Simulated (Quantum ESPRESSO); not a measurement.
# How biaxial strain moves the moments of KMnF3

How does biaxial strain change the magnetic state of KMnF3?

Program: Quantum ESPRESSO 7.5. Level of theory: PBE with U = 4 eV on Mn d (ortho-atomic projectors); plane waves with GBRV 1.5 PBE potentials, no spin-orbit coupling. Results are calculated unless marked as measured.

Report form: the programs' logs are mostly left out.

**1. Set-up**

The structure is cubic, space group Pm-3m (No. 221). Conventional cell: a = 4.189 Å, b = 4.189 Å, c = 4.189 Å, α = 90.00°, β = 90.00°, γ = 90.00°. Nearest to K lie 12 F at 2.96 Å. Mn has 6 F at 2.09 Å nearest. Nearest to F lie 2 Mn at 2.09 Å and 4 K at 2.96 Å. Farther neighbours and most contacts between anions are not listed.

Coordinates:

```cif
data_structure
_symmetry_space_group_name_H-M 'P 1'
_symmetry_Int_Tables_number 1
_cell_length_a 4.1893
_cell_length_b 4.1893
_cell_length_c 4.1893
_cell_angle_alpha 90.000
_cell_angle_beta 90.000
_cell_angle_gamma 90.000
_cell_volume 73.52
loop_
_atom_site_label
_atom_site_type_symbol
_atom_site_fract_x
_atom_site_fract_y
_atom_site_fract_z
_atom_site_occupancy
K1 K 0.50000 0.50000 0.50000 1
Mn2 Mn 0.00000 0.00000 0.00000 1
F3 F 0.50000 0.00000 0.00000 1
F4 F 0.00000 0.50000 0.00000 1
F5 F 0.00000 0.00000 0.50000 1
```

The cell comes from the Crystallography Open Database.

**2. Biaxial 0.96, ferro +**

Lengths in the Cartesian xy plane scale by the factor; z is kept. Atoms keep their fractional places. Seeded atoms are those given a starting moment.

The input, pw.in:

```
&CONTROL
  calculation = 'scf'
  prefix = 'pwscf'
  outdir = './tmp'
  pseudo_dir = './pseudo'
  disk_io = 'nowf'
  tprnfor = .true.
  tstress = .true.
/
&SYSTEM
  ibrav = 0
  celldm(1) = 8
  nat = 5
  ntyp = 3
  ecutwfc = 40
  ecutrho = 280
  nbnd = 34
  occupations = 'smearing'
  smearing = 'fd'
  degauss = 0.00367493
  nspin = 2
  starting_magnetization(1) = 0
  starting_magnetization(2) = 0.3
  starting_magnetization(3) = 0
/
&ELECTRONS
  conv_thr = 1d-08
  electron_maxstep = 150
  mixing_beta = 0.3
/
ATOMIC_SPECIES
K      39.0983 k_pbe_v1.4.uspp.F.UPF
Mn     54.9380 mn_pbe_v1.5.uspp.F.UPF
F      18.9984 f_pbe_v1.4.uspp.F.UPF
CELL_PARAMETERS alat
   0.9499955584674    0.0000000000000    0.0000000000000
   0.0000000000000    0.9499955584674    0.0000000000000
   0.0000000000000    0.0000000000000    0.9895787067368
ATOMIC_POSITIONS crystal
K       0.5000000000    0.5000000000    0.5000000000
Mn      0.0000000000    0.0000000000    0.0000000000
F       0.5000000000    0.0000000000    0.0000000000
F       0.0000000000    0.5000000000    0.0000000000
F       0.0000000000    0.0000000000    0.5000000000
K_POINTS automatic
6 6 6 0 0 0
HUBBARD {ortho-atomic}
U Mn-3d 4.0000
```

Command:

```bash
> OMP_NUM_THREADS=1 mpirun -n 2 pw.x -nk 2 -in pw.in > pw.out
```

Elapsed: 42 s, on 2 MPI ranks of Intel Xeon 6975P-C (Granite Rapids), shared host; peak memory 0.38 GiB.

Spin moment in the atom's sphere by atom:

| atom | spin moment in the atom's sphere (μB) |
| --- | --- |
| K1 | 0.00 |
| Mn2 | 4.13 |
| F3 | 0.07 |
| F4 | 0.07 |
| F5 | 0.06 |

Numbers from this step:

* smearing term TS: 4.52e-12 eV
* pressure: 11.33 GPa
* magnetization: 5 μB
* absolute magnetization: 5.006 μB
* final state: ferromagnetic

**3. Biaxial 0.96, antiferro q=(0,1/2,1/2) +-**

The wavevector q is in fractions of the reciprocal vectors of the crystal's primitive cell, as the cells of these inputs are built from it; moments change sign between cells as cos(2π q·R).

The input, pw.in:

```
&CONTROL
  calculation = 'scf'
  prefix = 'pwscf'
  outdir = './tmp'
  pseudo_dir = './pseudo'
  disk_io = 'nowf'
  tprnfor = .true.
  tstress = .true.
/
&SYSTEM
  ibrav = 0
  celldm(1) = 8
  nat = 10
  ntyp = 4
  ecutwfc = 40
  ecutrho = 280
  nbnd = 59
  occupations = 'smearing'
  smearing = 'fd'
  degauss = 0.00367493
  nspin = 2
  starting_magnetization(1) = 0
  starting_magnetization(2) = 0.3
  starting_magnetization(3) = -0.3
  starting_magnetization(4) = 0
/
&ELECTRONS
  conv_thr = 2d-08
  electron_maxstep = 150
  mixing_beta = 0.3
/
ATOMIC_SPECIES
K      39.0983 k_pbe_v1.4.uspp.F.UPF
Mn1    54.9380 mn_pbe_v1.5.uspp.F.UPF
Mn2    54.9380 mn_pbe_v1.5.uspp.F.UPF
F      18.9984 f_pbe_v1.4.uspp.F.UPF
CELL_PARAMETERS alat
   0.9499955584674    0.0000000000000    0.0000000000000
   0.0000000000000    1.8999911169347    0.0000000000000
   0.0000000000000    0.9499955584674    0.9895787067368
ATOMIC_POSITIONS crystal
K       0.5000000000    0.0000000000    0.5000000000
K       0.5000000000    0.5000000000    0.5000000000
Mn1     0.0000000000    0.0000000000    0.0000000000
Mn2     0.0000000000    0.5000000000    0.0000000000
F       0.5000000000    0.0000000000    0.0000000000
F       0.5000000000    0.5000000000    0.0000000000
F       0.0000000000    0.2500000000    0.0000000000
F       0.0000000000    0.7500000000    0.0000000000
F       0.0000000000    0.7500000000    0.5000000000
F       0.0000000000    0.2500000000    0.5000000000
K_POINTS automatic
6 3 6 0 0 0
HUBBARD {ortho-atomic}
U Mn1-3d 4.0000
U Mn2-3d 4.0000
```

Elapsed: 2.6 min, on 2 MPI ranks; peak memory 0.76 GiB; 5.2 min of CPU time.

Spin moment in the atom's sphere by atom:

| atom | spin moment in the atom's sphere (μB) |
| --- | --- |
| K1 | 0.00 |
| K2 | 0.00 |
| Mn3 | 4.11 |
| Mn4 | -4.11 |
| F5 | 0.06 |
| F6 | -0.06 |
| F7 | 0.00 |
| F8 | 0.00 |
| F9 | 0.00 |
| F10 | 0.00 |

This step gave:

```yaml
smearing_term_ts: 3.19e-11 eV
pressure: 10.93 GPa
magnetization: 0 μB
absolute_magnetization: 9.738 μB
final_state: antiferromagnetic
```

**4. Biaxial 0.96, no spin polarisation**

The input, pw.in:

```
&CONTROL
  calculation = 'scf'
  prefix = 'pwscf'
  outdir = './tmp'
  pseudo_dir = './pseudo'
  disk_io = 'nowf'
  tprnfor = .true.
  tstress = .true.
/
&SYSTEM
  ibrav = 0
  celldm(1) = 8
  nat = 5
  ntyp = 3
  ecutwfc = 40
  ecutrho = 280
  nbnd = 32
  occupations = 'smearing'
  smearing = 'fd'
  degauss = 0.00367493
/
&ELECTRONS
  conv_thr = 1d-08
  electron_maxstep = 150
  mixing_beta = 0.3
/
ATOMIC_SPECIES
K      39.0983 k_pbe_v1.4.uspp.F.UPF
Mn     54.9380 mn_pbe_v1.5.uspp.F.UPF
F      18.9984 f_pbe_v1.4.uspp.F.UPF
CELL_PARAMETERS alat
   0.9499955584674    0.0000000000000    0.0000000000000
   0.0000000000000    0.9499955584674    0.0000000000000
   0.0000000000000    0.0000000000000    0.9895787067368
ATOMIC_POSITIONS crystal
K       0.5000000000    0.5000000000    0.5000000000
Mn      0.0000000000    0.0000000000    0.0000000000
F       0.5000000000    0.0000000000    0.0000000000
F       0.0000000000    0.5000000000    0.0000000000
F       0.0000000000    0.0000000000    0.5000000000
K_POINTS automatic
6 6 6 0 0 0
HUBBARD {ortho-atomic}
U Mn-3d 4.0000
```

Run time: 18 s. Hardware: 2 MPI ranks; peak memory 0.31 GiB; 36 s of CPU time.

Numbers from this step:

- smearing term TS: 0.02640 eV
- pressure: -1.731 GPa
- final state: non-magnetic (no spin polarisation)

**5. Biaxial 1.04, ferro +**

pw.in, as its differences from that of step 4:

```diff
@@ -16,3 +16,3 @@
   ecutrho = 280
-  nbnd = 32
+  nbnd = 34
   occupations = 'smearing'
@@ -20,2 +20,6 @@
   degauss = 0.00367493
+  nspin = 2
+  starting_magnetization(1) = 0
+  starting_magnetization(2) = 0.3
+  starting_magnetization(3) = 0
 /
@@ -31,4 +35,4 @@
 CELL_PARAMETERS alat
-   0.9499955584674    0.0000000000000    0.0000000000000
-   0.0000000000000    0.9499955584674    0.0000000000000
+   1.0291618550063    0.0000000000000    0.0000000000000
+   0.0000000000000    1.0291618550063    0.0000000000000
    0.0000000000000    0.0000000000000    0.9895787067368
```

The job ended after 39 s (2 MPI ranks; peak memory 0.42 GiB; 78 s of CPU time).

Read from the output:

| Property | Result |
| --- | --- |
| smearing term TS | 6.92e-12 eV |
| pressure | -1.558 GPa |
| magnetization | 5 μB |
| absolute magnetization | 5.006 μB |
| final state | ferromagnetic |
| largest moment | 4.233 μB |

**6. Trends**

The runs not shown differ from these in the moved quantity alone.

States, by row:

| biaxial | ferro + | antiferro q=(0,1/2,1/2) +- | no spin polarisation |
| --- | --- | --- | --- |
| 0.96 | ferromagnetic | antiferromagnetic | non-magnetic |
| 0.98 | ferromagnetic | antiferromagnetic | non-magnetic |
| 1 | ferromagnetic | antiferromagnetic | non-magnetic |
| 1.02 | ferromagnetic | antiferromagnetic | non-magnetic |
| 1.04 | ferromagnetic | antiferromagnetic | non-magnetic |

Table of largest site moment by biaxial:

| biaxial (factor) | ferro + (μB) | antiferro q=(0,1/2,1/2) +- (μB) |
| --- | --- | --- |
| 0.9600 | 4.13 | 4.11 |
| 0.9800 | 4.18 | 4.16 |
| 1.0000 | 4.23 | 4.21 |
| 1.0200 | 4.23 | 4.22 |
| 1.0400 | 4.23 | 4.22 |

The energy less that of the parallel start by biaxial; values in meV a seeded atom:

| biaxial (factor) | antiferro q=(0,1/2,1/2) +- | no spin polarisation |
| --- | --- | --- |
| 0.9600 | -32.0 | 4061 |
| 0.9800 | -26.0 | 4313 |
| 1.0000 | -21.1 | 4712 |
| 1.0200 | -17.3 | 4847 |
| 1.0400 | -14.1 | 4990 |

The energy over the lowest by biaxial; values in meV an atom:

| biaxial (factor) | ferro + | antiferro q=(0,1/2,1/2) +- | no spin polarisation |
| --- | --- | --- | --- |
| 0.9600 | 77.0 | 70.6 | 889 |
| 0.9800 | 36.7 | 31.5 | 899 |
| 1.0000 | 13.1 | 8.90 | 956 |
| 1.0200 | 3.45 | 0 | 973 |
| 1.0400 | 4.82 | 2.01 | 1003 |

**7. Summary of results**

```yaml
moment_parallel_start: 4.13 to 4.23 μB
states_met_from_these_starts: antiferromagnetic and ferromagnetic
```

What this shows: The moment of the parallel start goes from 4.13 μB at 0.96 to 4.23 μB at 1.04. The net moment of the cell goes from 5 to 5 μB. The radius of the spheres follows the nearest distance, so part of the change of the site moments is the spheres'. The largest moment of the start antiferro q=(0,1/2,1/2) +- lies between 4.11 and 4.22 μB. The start antiferro q=(0,1/2,1/2) +- lies under the parallel one at every finished point, by 14.1 to 32.0 meV a seeded atom.

[Logs and program files are shortened in this print: banners, set-up blocks, solver, clock and traceback lines can be left out without a mark of their own.]

[Logs are printed without paths, hosts, clocks, repeated set-up lines and the standing remarks that a program may print on its own settings, such as how far it seeks lower states.]

[Hosts, paths, dates, database ids (printed as entryN), source tags and the programs' standing remarks are cut or masked in the printed files.]

[Where a cell is said to come from a database of computed structures, the database is the Materials Project.]
